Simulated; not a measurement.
# Re (P6_3/mmc, 2 atoms in the cell): modes against uniaxial strain along c

Aim: how do the optical modes of Re (P6_3/mmc, 2 atoms in the cell) shift and split under this strain?

Main program and level: unnamed code; DFT LDA, scalar-relativistic, plane waves, PAW; PAW set soft_1.

This is a report of a sequence of runs, with most program output left out.

**1. Set-up**

Symmetry: P6_3/mmc, No. 194, hexagonal system. Conventional cell: a = 2.761 Å, b = 2.761 Å, c = 4.458 Å, α = 90.00°, β = 90.00°, γ = 120.00°. Nearest to Re lie 12 Re at 2.74 to 2.76 Å.

**2. A rough relaxation first**

The start is far from rest, so a relaxation with loose tolerances brings it close first.

Contents of input.yaml:

```yaml
crystal:
  lattice:
    - [2.7608, 0.0, 0.0]
    - [-1.3804, 2.3909229348, 0.0]
    - [0.0, 0.0, 4.4582]
  atoms:
    - { symbol: Re, position: [0.33333333, 0.66666667, 0.25] }
    - { symbol: Re, position: [0.66666667, 0.33333333, 0.75] }
kpoints:
  mp_grid: { grid: [9, 9, 4] }
hamiltonian:
  xc: lda
  pseudopotentials: { kind: paw, paw: { folder: soft_1 }, xc_functional: pbe }
scf:
  occupations: { method: gaussian, width: 0.1 }
output:
  forces: true
  stress: true
  eigenvalues: true
relax:
  adjacent_minimum: "off"
  f_tol: 0.05
  max_steps: 80
  cell: { stress_tol: 0.5 }
```

On the command line:

```bash
dft run input.yaml --threads 4 --pin off --max-ram 10240MiB --backend cpu --events-out ev --progress --plain --runs-dir out
```

The job ended after 11 s (4 threads of AMD EPYC (Zen 3), shared host; peak memory 0.32 GiB).

Relaxation path:

```
step  energy less that of the first step (eV)  largest force component (eV/Å)  pressure (GPa)  volume (Å³)
   1                                   0.0000                          0.0000          -10.13        29.43
   2                                   0.1514                          0.0000           32.11        26.78
   3                                  -0.0249                          0.0000           -1.20        28.75
   4                                  -0.0252                          0.0000            0.06        28.66
  5*                                  -0.0249                          0.0000            0.06        28.66
```

Relaxation steps marked * repeat the geometry before them on a plane-wave basis chosen anew for their cell, so energy and pressure can jump there. Relaxation step 2 was tried and not accepted.

Forces are held to the 24 operations that the run works with; a distortion that breaks them can't arise in this run.

```
conventional cell, symmetrised  before  after  change
                         a (Å)   2.761  2.738  -0.8 %
                         b (Å)   2.761  2.738  -0.8 %
                         c (Å)   4.458  4.415  -1.0 %
              volume (Å³/atom)   14.71  14.33  -2.6 %
```

Final coordinates:

```xyz
2
Lattice="2.7377 0.0000 0.0000 -1.3688 2.3709 0.0000 0.0000 0.0000 4.4150" Properties=species:S:1:pos:R:3 pbc="T T T"
Re    0.0000    1.5806    1.1038
Re    1.3688    0.7903    3.3113
```

Numbers from this step:

| Quantity | Value |
| --- | --- |
| pressure | 0.05627 GPa |
| volume per atom | 14.33 Å³ |
| gap on the k-mesh | 0 eV |

In this step the volume went from 14.71 to 14.33 Å³/atom.

**3. Relaxation**

Harmonic phonons are second derivatives at a point where the forces vanish, and they are wanted at zero stress, so atoms and cell are relaxed first.

input.yaml, the sections that differ from step 2:

```yaml
crystal:
  lattice:
    - [2.7376836941, 0.0, 0.0]
    - [-1.3688418471, 2.3709036266, 0.0]
    - [0.0, 0.0, 4.4150141886]
  atoms:
    - { symbol: Re, position: [0.3333333333, 0.6666666667, 0.25] }
    - { symbol: Re, position: [0.6666666667, 0.3333333333, 0.75] }
kpoints:
  mp_grid: { grid: [18, 18, 10] }
output:
  forces: true
  stress: true
  eigenvalues: true
  write_density: true
  write_potential: true
  elf: true
  volumetric_format: npy
relax:
  adjacent_minimum: "off"
  f_tol: 0.005
  max_steps: 80
  cell: { stress_tol: 0.05 }
# hamiltonian, scf: as in step 2
```

Wall time 33 s (4 threads); peak memory 0.44 GiB; 58 s of CPU time.

Little changed from the start: no atom moved by 0.005 Å and no cell edge by 0.1 %.

This step gave:

- pressure: -8.17e-4 GPa

ELF in the ac plane at fractional y = 0.333, with atoms of Re within 0.2 Å of it. It is the smooth field of the valence electrons, not physical close to the nuclei.

Ten even steps from '_' (0.22) to '@' (0.72):
```
::::----::..____..::....__..
__::----..__..--++****++::__
__..--::....==##@@@@@@@@**::
....::::__::**@@@@@@@@@@@@++
::..::::..--%%@@%%++**@@@@**
::..::::..--%%@@##====%%@@##
....::::__--##@@@@####@@@@**
__..--::__..++%%@@@@@@@@%%==
__..--::..__::++%%%%%%##==..
..::----::..__..--====::..__
::::::::::::..__________....
::........::--::::....::::--
..________..----==----==--::
__________..::--========--..
__..::::......::--==----..__
..--====--..__..::----::..__
::==++++==::__....::::..____
::==++++--::__..::::::..____
..::----::......::----::..__
____......__..::--====--::..
__________..::--========--::
::______..::------::::------
::::..::::::::....____....::
```
Columns run along a (2.7 Å), rows up along c (4.4 Å). Atoms in or near the plane, at fractional coordinates: Re at (0.67, 0.75).

Valence density in the ac plane at fractional y = 0.333, with atoms of Re within 0.2 Å of it. It is the smooth field of the valence electrons, not physical close to the nuclei.

Ten even steps from '0' (0.3 e/Å³) to '9' (7.1 e/Å³):
```
00000000011000
00000001233210
00000013566421
00000135899742
10000147999963
10000147999963
00000136999852
00000024788631
00000012344310
00000000111100
00000000000000
00000000000000
00000000000000
00000000000000
00110000000000
01111000000000
11221100000000
11221000000000
01111000000000
00000000000000
00000000000000
00000000000000
00000000000000
```
Columns run along a (2.7 Å), rows up along c (4.4 Å). Atoms in or near the plane, at fractional coordinates: Re at (0.67, 0.75).

Electrostatic potential energy in the ac plane at fractional y = 0.333, with atoms of Re within 0.2 Å of it. With pseudopotentials it is smooth inside the atoms' cores, unlike the true potential.

Ten even steps from '0' (-51 eV) to '9' (25 eV):
```
99999998777789
99999976444568
89999853211246
79998641000025
78998631000014
78998630000014
79998631000024
89999742100135
89999864322357
99999987655678
99999998888899
99999999999999
99999999999999
88888999999999
87667899999999
76556789999998
75556789999998
75556789999998
76666789999998
87778899999999
98889999999999
99999999999999
99999999999999
```
Columns run along a (2.7 Å; values clipped at the 3rd and 97th percentile), rows up along c (4.4 Å). Atoms in or near the plane, at fractional coordinates: Re at (0.67, 0.75).

In this step the volume went from 14.33 to 14.33 Å³/atom.

**4. Tight relaxation**

Phonons need small forces and stress, so the relaxation is finished with tight tolerances on 18×18×12 k points.

Contents of input.yaml:

```yaml
crystal:
  lattice:
    - [2.7375745531, 0.0, 0.0]
    - [-1.3687872766, 2.3708091077, 0.0]
    - [0.0, 0.0, 4.4168033071]
  atoms:
    - { symbol: Re, position: [0.3333333333, 0.6666666667, 0.25] }
    - { symbol: Re, position: [0.6666666667, 0.3333333333, 0.75] }
kpoints:
  mp_grid: { grid: [18, 18, 12] }
hamiltonian:
  xc: lda
  pseudopotentials: { kind: paw, paw: { folder: soft_1 }, xc_functional: pbe }
scf:
  occupations: { method: methfessel_paxton, width: 0.2 }
output:
  forces: true
  stress: true
  eigenvalues: true
relax:
  adjacent_minimum: "off"
  f_tol: 0.001
  max_steps: 60
  cell: { stress_tol: 0.01 }
```

Wall time 34 s (4 threads); peak memory 0.44 GiB.

Little changed from the start: no atom moved by 0.005 Å and no cell edge by 0.1 %.

Numbers from this step:

* pressure: 8.29e-4 GPa

The forces vanish by symmetry and the pressure is 0.001 GPa, within the tolerances set. The cell now holds 14.33 Å³/atom.

**5. Zone-centre response at rest**

The force constants come from the linear response of the density to a displacement.

The modes at rest are the reference of the series.

input.yaml, the sections that differ from step 4:

```yaml
crystal:
  lattice:
    - [2.7375461216, 0.0, 0.0]
    - [-1.3687730608, 2.3707844853, 0.0]
    - [0.0, 0.0, 4.4161379155]
  atoms:
    - { symbol: Re, position: [0.3333333333, 0.6666666667, 0.25] }
    - { symbol: Re, position: [0.6666666667, 0.3333333333, 0.75] }
output:
  eigenvalues: true
phonons:
  method: dfpt
# kpoints, hamiltonian, scf: as in step 4
# relax: removed
```

Run time: 1.8 min. Hardware: 4 threads; peak memory 1.2 GiB; 3.2 min of CPU time.

Numbers from this step:

```yaml
sum_rule_residual_before_enforcement: 1.07e-4 eV/Å²
point_group: 6/mmm
highest_optical_mode_at_the_zone_centre_no_lo_to_term: 121.0 cm⁻¹
lowest_optical_zone_centre_mode: 97.83 cm⁻¹
```

Patterns of degenerate modes are one choice out of their space. Modes at Γ:

```
mode  frequency (cm⁻¹)  symmetry
   1               0.0  acoustic
   2               0.0  acoustic
   3               0.0  acoustic
   4              97.8       B1g
   5             121.0       E2g
   6             121.0       E2g
```

Displacements in mode 4 (97.8 cm⁻¹), the largest set to 1:
```
Re1  0.00  0.00  1.00
Re2  0.00  0.00 -1.00
```

Displacements in mode 6 (121.0 cm⁻¹), the largest set to 1:
```
Re1  0.00  1.00  0.00
Re2  0.00 -1.00  0.00
```

Before it was imposed, the acoustic sum rule was missed by 1.1e-4 eV/Å². Small misses are needed for a sound result but don't prove that mesh and cutoff are converged. The lowest optical mode is real, 97.8 cm⁻¹.

**6. A member of the series: uniaxial strain of +4 % along c**

The cell takes a uniaxial strain of +4 % along c. The strained length and the angles are held, while the rest of the cell and the atoms relax.

input.yaml, the sections that differ from step 5:

```yaml
crystal:
  lattice:
    - [2.7194115556, 0.0, 0.0]
    - [-1.3597057778, 2.3550794905, 0.0]
    - [0.0, 0.0, 4.5927834323]
  atoms:
    - { symbol: Re, position: [0.3333333315, 0.6666666685, 0.25] }
    - { symbol: Re, position: [0.6666666685, 0.3333333315, 0.75] }
output:
  forces: true
  stress: true
  eigenvalues: true
relax:
  adjacent_minimum: "off"
  f_tol: 0.001
  max_steps: 60
  cell: { stress_tol: 0.01, fix: [c, angles] }
# kpoints, hamiltonian, scf: as in step 5
# phonons: removed
```

Wall time 51 s (4 threads); peak memory 0.62 GiB.

Relaxation path:

```
step  energy less that of the first step (eV)  largest force component (eV/Å)  pressure (GPa)  volume (Å³)
   1                                   0.0000                          0.0000           -9.16        29.41
   2                                   0.0024                          0.0000           -4.32        29.05
   3                                  -0.0007                          0.0000           -7.68        29.30
   4                                  -0.0007                          0.0000           -7.65        29.30
  5*                                  -0.0007                          0.0000           -7.65        29.30
```

Relaxation steps marked * repeat the geometry before them on a plane-wave basis chosen anew for their cell, so energy and pressure can jump there. Relaxation step 2 was tried and not accepted.

```
conventional cell, symmetrised  before  after  change
                         a (Å)   2.719  2.714  -0.2 %
                         b (Å)   2.719  2.714  -0.2 %
                         c (Å)   4.593  4.593  +0.0 %
              volume (Å³/atom)   14.71  14.65  -0.4 %
```

The relaxed structure:

```
Re
1.0
     2.71410    0.00000    0.00000
    -1.35705    2.35048    0.00000
     0.00000    0.00000    4.59278
Re
2
Direct
  0.33333 0.66667 0.25000
  0.66667 0.33333 0.75000
```

This step gave:

```yaml
pressure: -7.652 GPa
volume_per_atom: 14.65 Å³
```

The forces vanish by symmetry.

The cell shrank by 0.4 % in volume.

**7. Modes of this member: uniaxial strain of +4 % along c**

The zone-centre modes follow for uniaxial strain of +4 % along c.

input.yaml, the sections that differ from step 6:

```yaml
crystal:
  lattice:
    - [2.7141012113, 0.0, 0.0]
    - [-1.3570506057, 2.3504805975, 0.0]
    - [0.0, 0.0, 4.5927834323]
  atoms:
    - { symbol: Re, position: [0.3333333333, 0.6666666667, 0.25] }
    - { symbol: Re, position: [0.6666666667, 0.3333333333, 0.75] }
output:
  eigenvalues: true
phonons:
  method: dfpt
# kpoints, hamiltonian, scf: as in step 6
# relax: removed
```

Wall time 57 s (4 threads); peak memory 1.2 GiB; 3.1 min of CPU time.

This step gave:

```
sum-rule residual before enforcement                    : 7.77e-5 eV/Å²
highest optical mode at the zone centre (no LO-TO term) : 115.7 cm⁻¹
lowest optical zone-centre mode                         : 44.07 cm⁻¹
```

Patterns of degenerate modes are one choice out of their space. Modes at Γ:

```
mode  frequency (cm⁻¹)  symmetry
   1               0.0  acoustic
   2               0.0  acoustic
   3               0.0  acoustic
   4              44.1       B1g
   5             115.7       E2g
   6             115.7       E2g
```

Displacements in mode 4 (44.1 cm⁻¹), the largest set to 1:
```
Re1  0.00  0.00  1.00
Re2  0.00  0.00 -1.00
```

Displacements in mode 6 (115.7 cm⁻¹), the largest set to 1:
```
Re1  0.00  1.00  0.00
Re2  0.00 -1.00  0.00
```

The lowest optical mode is real, 44.1 cm⁻¹, and the highest lies at 115.7 cm⁻¹.

Between step 5 and this run (strain 4 %) the value for the highest optical mode at the zone centre (no LO-TO term) moves from 121 cm⁻¹ to 116 cm⁻¹ (-4 %).

**8. Relaxation of a member: uniaxial strain of -4 % along c**

The cell takes a uniaxial strain of -4 % along c. The strained length and the angles are held, while the rest of the cell and the atoms relax.

input.yaml, the sections that differ from step 7:

```yaml
crystal:
  lattice:
    - [2.7614389993, 0.0, 0.0]
    - [-1.3807194997, 2.3914763243, 0.0]
    - [0.0, 0.0, 4.2394923987]
  atoms:
    - { symbol: Re, position: [0.3333333327, 0.6666666673, 0.25] }
    - { symbol: Re, position: [0.6666666673, 0.3333333327, 0.75] }
output:
  forces: true
  stress: true
  eigenvalues: true
relax:
  adjacent_minimum: "off"
  f_tol: 0.001
  max_steps: 60
  cell: { stress_tol: 0.01, fix: [c, angles] }
# kpoints, hamiltonian, scf: as in step 7
# phonons: removed
```

It took 50 s on 4 threads; peak memory 0.6 GiB.

Step by step:

```csv
step,energy less that of the first step (eV),largest force component (eV/Å),pressure (GPa),volume (Å³)
1,0.0000,0.0000,11.17,28.00
2,0.0053,0.0000,3.17,28.55
3,-0.0016,0.0000,8.33,28.19
4,-0.0016,0.0000,8.43,28.18
5*,-0.0017,0.0000,8.43,28.18
```

Relaxation steps marked * repeat the geometry before them on a plane-wave basis chosen anew for their cell, so energy and pressure can jump there. Relaxation step 2 was tried and not accepted.

```
conventional cell, symmetrised  before  after  change
                         a (Å)   2.761  2.770  +0.3 %
                         b (Å)   2.761  2.770  +0.3 %
                         c (Å)   4.239  4.239  -0.0 %
              volume (Å³/atom)   14.00  14.09  +0.7 %
```

The relaxed structure:

```xyz
2
Lattice="2.7704 0.0000 0.0000 -1.3852 2.3993 0.0000 0.0000 0.0000 4.2395" Properties=species:S:1:pos:R:3 pbc="T T T"
Re    0.0000    1.5995    1.0599
Re    1.3852    0.7998    3.1796
```

Numbers from this step:

- pressure: 8.426 GPa
- volume per atom: 14.09 Å³

The forces vanish by symmetry.

The cell grew by 0.7 % in volume.

**9. Modes of this member: uniaxial strain of -4 % along c**

The zone-centre modes follow for uniaxial strain of -4 % along c.

input.yaml, the sections that differ from step 8:

```yaml
crystal:
  lattice:
    - [2.77044419, 0.0, 0.0]
    - [-1.385222095, 2.3992750483, 0.0]
    - [0.0, 0.0, 4.2394923987]
  atoms:
    - { symbol: Re, position: [0.3333333333, 0.6666666667, 0.25] }
    - { symbol: Re, position: [0.6666666667, 0.3333333333, 0.75] }
output:
  eigenvalues: true
phonons:
  method: dfpt
# kpoints, hamiltonian, scf: as in step 8
# relax: removed
```

The job ended after 52 s (4 threads; peak memory 1.2 GiB; 3 min of CPU time).

Numbers from this step:

| Property | Result |
| --- | --- |
| sum-rule residual before enforcement | 1.52e-4 eV/Å² |
| highest optical mode at the zone centre (no LO-TO term) | 160.1 cm⁻¹ |
| lowest optical zone-centre mode | 132.2 cm⁻¹ |

Patterns of degenerate modes are one choice out of their space. Modes at Γ:

```
mode  frequency (cm⁻¹)  symmetry
   1               0.0  acoustic
   2               0.0  acoustic
   3               0.0  acoustic
   4             132.2       E2g
   5             132.2       E2g
   6             160.1       B1g
```

The lowest optical mode is real, 132 cm⁻¹, and the highest lies at 160.1 cm⁻¹.

For the highest optical mode at the zone centre (no LO-TO term), step 5 gave 121 cm⁻¹; this run, with strain -4 %, gives 160 cm⁻¹ (+32 %).

**10. All members side by side**

The members are set side by side, also those not shown above.

Stress is positive in compression; energies are extrapolated to zero smearing, and E0 is that at rest; the edges not held and the atoms are relaxed in each cell; all runs use 18×18×12 k points and Methfessel-Paxton smearing of 0.2 eV. State of the crystal along the series:

```
strain (%)  stress along the axis (GPa)  free strain along a (%)  free strain along b (%)  E - E0 (meV/atom)
        -4                        25.28                    1.202                    1.202              45.03
        -3                        18.59                   0.8728                   0.8728              25.01
        -2                        12.25                   0.5602                   0.5602              11.11
        -1                        6.104                   0.2682                   0.2682               2.79
         0                     -5.40e-4                        0                        0                  0
         1                       -6.005                  -0.2447                  -0.2447              2.639
         2                       -11.97                  -0.4618                  -0.4618              10.63
         3                       -17.69                  -0.6624                  -0.6624              23.87
         4                       -22.96                  -0.8564                  -0.8564              41.91
```

Optical modes are counted from below at rest and tracked from member to member by their patterns, and modes that stay within 0.3 cm⁻¹ of each other stand once; labels, where given, are those at rest; the edges not held and the atoms are relaxed in each cell; all runs use 18×18×12 k points and Methfessel-Paxton smearing of 0.2 eV. Optical modes along the series:

```csv
strain (%),optical mode 1 B1g (cm⁻¹),optical mode 2 E2g (cm⁻¹)
-4,160.1,132.2
-3,147.6,126.6
-2,131.5,122.8
-1,114.8,121.8
0,97.83,121
1,81.87,120.5
2,66.95,119.4
3,53.8,117.5
4,44.07,115.7
```

Value and slope at zero strain of a cubic (a lower polynomial where under five rows exist) through the rows within 2 % of rest. Slopes at rest:

```
              mode  frequency (cm⁻¹)  shift per percent of strain (cm⁻¹)  shift per GPa of compressive stress (cm⁻¹)
optical mode 1 B1g              97.9                              -16.56                                        2.74
optical mode 2 E2g             121.1                               -0.56                                        0.09
```

**11. Outcome**

```yaml
members: 9
highest_optical_mode_at_the_zone_centre_no_lo_to_term_at_rest: 121.0 cm⁻¹
young_s_modulus_along_c: 605 GPa
optical_mode_1_b1g_shift_per_percent: -16.56 cm⁻¹
optical_mode_2_e2g_shift_per_percent: -0.56 cm⁻¹
```

**Reading.** The stress changes by 6.05 GPa for each percent, a Young’s modulus of 605 GPa along c. For each percent the free edge responds with -0.26 %. Within 2 % of rest optical mode 2 E2g bends away from a straight line, so a single slope holds only near rest. The fastest shift in the table of slopes is -16.6 cm⁻¹ for each percent (optical mode 1 B1g), or 2.7 cm⁻¹ for each GPa of compressive stress. For small strain, the measured shift of a line that Raman or infrared light can see, divided by its slope, estimates the stress, if the state of stress is of this kind. These are harmonic frequencies at zero temperature: anharmonic shifts, linewidths and thermal expansion are left out. Spin-orbit coupling is left out, which can matter for the heavy elements here. With no gap, or one that is small against the smearing, the frequencies hang on the k mesh and the smearing, most of all near Kohn anomalies. The PAW files were made for PBE; the program adapts parts of them to the functional of the run, but their partial waves stay those of PBE, an approximation that was not tested in this session. Only the zone centre was solved, so an instability at another wavevector cannot show here.

[Logs are printed without paths, hosts, clocks, repeated set-up lines and the standing remarks that a program may print on its own settings, such as how far it seeks lower states.]

[Hosts, paths, dates, database ids (printed as entryN), source tags and the programs' standing remarks are cut or masked in the printed files.]
